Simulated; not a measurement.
Cs2TiF6 (P-3m1): least direct gap against volume

The cell of Cs2TiF6 (P-3m1) is scaled evenly and the response computed anew at each volume, on one mesh. The atoms keep their fractional positions.

It takes space group P-3m1 (No. 164, trigonal). Conventional cell: a = 6.213 Å, b = 6.213 Å, c = 5.004 Å, α = 90.00°, β = 90.00°, γ = 120.00°. Cs on site d is surrounded by 12 F at 3.16 to 3.29 Å. Ti on site a has 6 F at 1.87 Å as nearest neighbours. F on site i is surrounded by 1 Ti at 1.87 Å.

Method: LDA, independent particles, k-mesh 6×6×5 with interpolation inside its cells, Gaussian parameter 0.1 eV.

Launch of the response step: `dft run input.yaml --threads 4 --pin off --max-ram 8192MiB --backend cpu --events-out ev --progress --plain --runs-dir out`. The series took 18.4 min in all, on 4 threads of Intel(R) Xeon(R) Processor @ 2.50GHz (Skylake/Cascade Lake) (shared host).

| V/V₀ | V (Å³, primitive cell) | least direct gap (eV) |
| --- | --- | --- |
| 0.94 | 157.25 | 5.472 |
| 0.96 | 160.59 | 5.349 |
| 0.98 | 163.94 | ? |
| 1.00 | 167.28 | 5.113 |
| 1.02 | 170.63 | 4.999 |
| 1.04 | 173.97 | 4.888 |
| 1.06 | 177.32 | 4.781 |

For small changes the quantity should be close to linear in ln V.

Working, on the rows shown:

| x = ln(V/V₀) | y = least direct gap |
| --- | --- |
| -0.0618754 | 5.472 |
| -0.040822 | 5.349 |
| 0 | 5.113 |
| 0.0198026 | 4.999 |
| 0.0392207 | 4.888 |
| 0.0582689 | 4.781 |

Means: x̄ = 0.0024325, ȳ = 5.1003. Σ(x − x̄)(y − ȳ) = -0.06209, Σ(x − x̄)² = 0.01079. Slope = -0.06209 / 0.01079 = -5.757; intercept = ȳ − slope · x̄ = 5.1143. The line misses the rows shown by at most 0.0021 eV.

**Question.** Predict the last column of the withheld row from the fit.

**Answer.** At x = -0.020203 the line gives y = 5.2306 eV. The run gave 5.230 eV, so the interpolation is off by 0.00064 eV, 0.1 % of the range in the table.

Between the rows on either side of x = 0 the slope is (4.999 − 5.23) / (0.019803 − (-0.020203)) = -5.774. That is a volume deformation potential of -5.8 eV: the least direct gap on this mesh widens by 58 meV for each per cent of compression. LDA gaps are as a rule too small. Spin-orbit coupling is left out.
